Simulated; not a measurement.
# Optical spectrum of BP, level by level, part 2 of 2

Settings are changed, step by step, from a base run on BP.

DFT, PBE, plane-wave PAW, default files, scalar-relativistic, independent-particle optical response without local fields.

So far, electronic dielectric constant ε∞, mean over x, y and z (by symmetry where fewer were run): step 2 (spectrum) 9.49.

In doubt: masses and optical values from hybrid runs of this build are listed as unsure, which bears on optical spectra.

**6. Functional r2SCAN**

Against step 2, at the same geometry, the functional and the cutoff change.

One rung up from the GGA: a meta-GGA.

This step: DFT, r2SCAN, plane-wave PAW, default files, scalar-relativistic, independent-particle optical response without local fields.

Input file input.yaml:

```yaml
crystal:
  lattice:
    - [0.0, 2.269, 2.269]
    - [2.269, 0.0, 2.269]
    - [2.269, 2.269, 0.0]
  atoms:
    - { symbol: P, position: [0.75, 0.75, 0.75] }
    - { symbol: B, position: [0.0, 0.0, 0.0] }
kpoints:
  mp_grid: { grid: [8, 8, 8] }
scf:
  occupations: { method: fixed }
hamiltonian:
  xc: r2scan
  pseudopotentials: { kind: paw }
output:
  optics:
    e_range: [0, 20]
    de: 0.05
    sigma: 0.1
    nscf_kmesh: { grid: [10, 10, 10] }
    bands: { spectra_wanted_up_to: 20 }
```

Total energies of two functionals don't compare. The cutoff isn't typed and follows the default for these files.

Command:

```
dft run input.yaml --threads 4 --pin off --max-ram 8192MiB --backend cpu --events-out ev --progress --plain --runs-dir out
```

Numbers of over 12 decimals in the logs are rounded to 6 here.

Output:

```text
[...]
Crystal: 2 atoms, lattice volume = 23.363 Å³
Basis set: ecut = 500 eV, 609 PW (Γ), exchange–correlation on 96×96×96 points (64 copies of the dense FFT grid, shifted against one another)
Bands: 8, of which v1, the nominal top of the filled ones, is band 4 counted from 1 (3 counted from 0)
[...]
k-points: 29 of 512 (time reversal used)
[...]
SCF 1 converged in 9 iterations: F = -916.685296 eV  dr2 = 5.11e-13
[...]
SCF converged after 9 iterations
Free energy (F): -916.685296 eV
[...]
Fermi energy:    9.235081 eV
[...]
(head of the table of spectra)
# eps_inf(xx yy zz) = 8.814527 8.814527 8.814527
# eps_inf_bands = all
# eps_inf_summed_bands(xx yy zz) = 8.798590 8.798590 8.798590
# eps_inf_completed(xx yy zz) = 8.814527 8.814527 8.814527
# k_sum = mesh_cells
# eps2_relative_error = 0.0026
# eps_inf_relative_error = 0.0037
# f_sum_n_eff(xx yy zz) = 7.344854 7.344854 7.344854 of n_electrons = 8.000000
# f_sum_n_eff_momentum_only(xx yy zz) = 7.987268 7.987268 7.987268
# n_bands = 17
# n_bands_set_by = photon_energy
# valid_up_to_ev = 28.324003
# evaluated_top_ev = 48.900000
# all_electron_strengths = true
# band_completion = completed
# lanczos_steps = 7
# wanted_up_to_ev = 20.000000
# change_inside_cells = 0.0004 (estimated)
```

The job ended after 2.4 s (4 threads of Intel Xeon 6975P-C (Granite Rapids), shared host; peak memory 0.56 GiB).

Read-outs, printed or worked out from the files:

| Quantity | Value |
| --- | --- |
| electronic dielectric constant ε∞, mean over x, y and z (by symmetry where fewer were run) | 8.815 |
| absorption onset, first axis (α over 10⁴ cm⁻¹, or the direct gap if that lies higher) | 3.600 eV |
| main peak of Im epsilon, first axis | 6.269 eV |
| photocurrent from vertical transitions in a film 500 nm thick on a perfect mirror (two passes), AM1.5G, no front reflection, all carriers collected | 0.2955 mA/cm² |
| least direct gap on the mesh | 3.600 eV |
| spectra valid up to | 28.32 eV |
| program's estimate of the k-sum error in Im epsilon | 0.26 % |
| electrons in the f-sum | 7.345 |

The Im ε has structure finer than the step of the table below, so its rows give means over 0.5 eV, whole bins alone (the curve runs from 0 to 20 eV). Peaks (eV: height): base run 5.85: 49.8; functional r2SCAN 6.25: 47.0.

The runs together. Table of Im ε by photon energy; means over each step:

```tsv
photon energy (eV)	base run	functional r2SCAN
3.0	0.00101	0
3.5	1.90	0.516
4.0	4.91	3.44
4.5	7.31	5.25
5.0	11.1	7.48
5.5	25.2	11.3
6.0	36.8	28.0
6.5	18.7	31.7
7.0	12.5	17.1
7.5	9.25	11.4
8.0	7.49	8.62
8.5	6.02	7.11
9.0	4.73	5.81
9.5	3.69	4.65
10.0	2.94	3.69
10.5	2.59	2.96
11.0	2.34	2.61
11.5	1.89	2.37
12.0	1.73	1.93
12.5	1.48	1.73
13.0	1.22	1.53
13.5	1.08	1.26
14.0	0.961	1.09
14.5	0.845	0.972
15.0	0.731	0.869
15.5	0.658	0.770
16.0	0.580	0.670
16.5	0.490	0.604
17.0	0.427	0.536
17.5	0.391	0.459
18.0	0.354	0.399
18.5	0.322	0.364
19.0	0.303	0.333
19.5	0.280	0.303
```

ε∞ goes from 9.49 to 8.81, the least direct gap goes from 3.40 to 3.60 eV, the onset goes from 3.40 to 3.60 eV and the main peak goes from 5.84 to 6.27 eV, at 1.5 times the base run's time.

**7. Static response with local fields, r2SCAN**

A static field by perturbation theory: the induced potential is included, and the Born charges come with it.

This step: DFT, r2SCAN, plane-wave PAW, default files, scalar-relativistic, static field response by perturbation theory with local fields.

input.yaml, the sections that differ from step 6:

```yaml
dielectric: {}
# crystal, kpoints, scf, hamiltonian: as in step 6
# output: removed
```

Output:

```text
[...]
Crystal: 2 atoms, lattice volume = 23.363 Å³
Basis set: ecut = 500 eV, 609 PW (Γ), exchange–correlation on 96×96×96 points (64 copies of the dense FFT grid, shifted against one another)
Bands: 8, of which v1, the nominal top of the filled ones, is band 4 counted from 1 (3 counted from 0)
[...]
k-points: 95 of 512 (irreducible under 4 space group operations, time reversal used)
[...]
SCF 1 converged in 8 iterations: F = -916.685296 eV  dr2 = 3.55e-11
[...]
DFPT response loops at Γ: preconditioner auto → none (the input reference at scf.mixing.eps_inf says where Resta's filter doesn't serve); β = 0.50; Broyden in place of MSR1
[...]
Bands: 5, of which v1, the nominal top of the filled ones, is band 4 counted from 1 (3 counted from 0)
k-points: 60 of 512 (irreducible under 6 space group operations, time reversal used)
[...]
SCF 1 converged in 3 iterations: F = -916.686240 eV  dr2 = 1.10e-8
[...]
SCF converged after 8 iterations
Free energy (F): -916.685296 eV
[...]
Fermi energy:    9.235080 eV
[...]
ε∞ (high-frequency dielectric tensor):
[...]
solved inside a basis spanned on kpoints, on 8×8×8 k-points, its susceptibility summed on 12×12×12: ε∞ is read to err by 2.9e-2, Z* by 5.5e-3 e (field_mesh: kpoints solves on kpoints); Z* is corrected for what the basis lacks
```

It took 5.2 s on 4 threads; peak memory 0.58 GiB; 18 s of CPU time.

This step gave:

| Item | Value |
| --- | --- |
| electronic dielectric constant ε∞, mean over x, y and z (by symmetry where fewer were run) | 8.743 |

ε∞ with local fields:

```
8.74 0.00 0.00
0.00 8.74 0.00
0.00 0.00 8.74
```

Diagonal elements. Born, by row:

```tsv
atom	Z*xx (e)	Z*yy (e)	Z*zz (e)
P1	0.46	0.46	0.46
B2	-0.46	-0.46	-0.46
```

The ε∞ with local fields is isotropic, 8.74.

**8. Cost and result**

Missteps, static runs and runs along another axis are left out of this table.

Times are for 4 threads of Intel Xeon 6975P-C (Granite Rapids), shared host. The series side by side:

```tsv
no.	run	electronic dielectric constant ε∞, mean over x, y and z (by symmetry where fewer were run)	least direct gap on the mesh (eV)	time	memory (GiB)
1	spectrum	9.493	3.404	1.6 s	0.52
2	base functional on a coarse mesh, 8×8×8 (k not converged)	9.801	3.401	0.61 s	0.32
3	hybrid HSE06 (k not converged)	7.887	4.342	53 s	0.68
4	functional LDA	9.637	3.376	1.7 s	0.51
5	functional r2SCAN	8.815	3.600	2.4 s	0.56
```

**9. What came out**

```
electronic dielectric constant ε∞, mean over x, y and z (by symmetry where fewer were run) (independent particles)                                  : 9.49
absorption onset, first axis (α over 10⁴ cm⁻¹, or the direct gap if that lies higher)                                                               : 3.40 eV
main peak of Im epsilon, first axis                                                                                                                 : 5.84 eV
photocurrent from vertical transitions in a film 500 nm thick on a perfect mirror (two passes), AM1.5G, no front reflection, all carriers collected : 0.594 mA/cm²
electronic dielectric constant ε∞, mean over x, y and z (by symmetry where fewer were run) (static response with local fields, r2SCAN)              : 8.74
```

In words: ε∞ moves most in “hybrid HSE06, against base functional on a coarse mesh, 8×8×8” (-20 %), “functional r2SCAN” (-7 %) and “functional LDA” (+2 %). Lines 0.1 eV wide carry a tail of absorption under the direct gap, past the threshold already at 3.33 eV. Across the runs of step 8 the electronic dielectric constant ε∞, mean over x, y and z (by symmetry where fewer were run) runs from 7.89 (hybrid HSE06 (k not converged)) to 9.80 (base functional on a coarse mesh, 8×8×8 (k not converged)), while the wall time spans a factor of 87. In the base spectrum excitons and phonon-assisted transitions are missing, and so are local fields; PBE gaps are as a rule too small, which pulls the onset down and ε∞ up. In the base run ε includes the program's bounded estimate of what the bands above those summed add.

[Logs are printed without paths, hosts, clocks, repeated set-up lines and the standing remarks that a program may print on its own settings, such as how far it seeks lower states.]

[Hosts, paths, dates, database ids (printed as entryN), source tags and the programs' standing remarks are cut or masked in the printed files.]
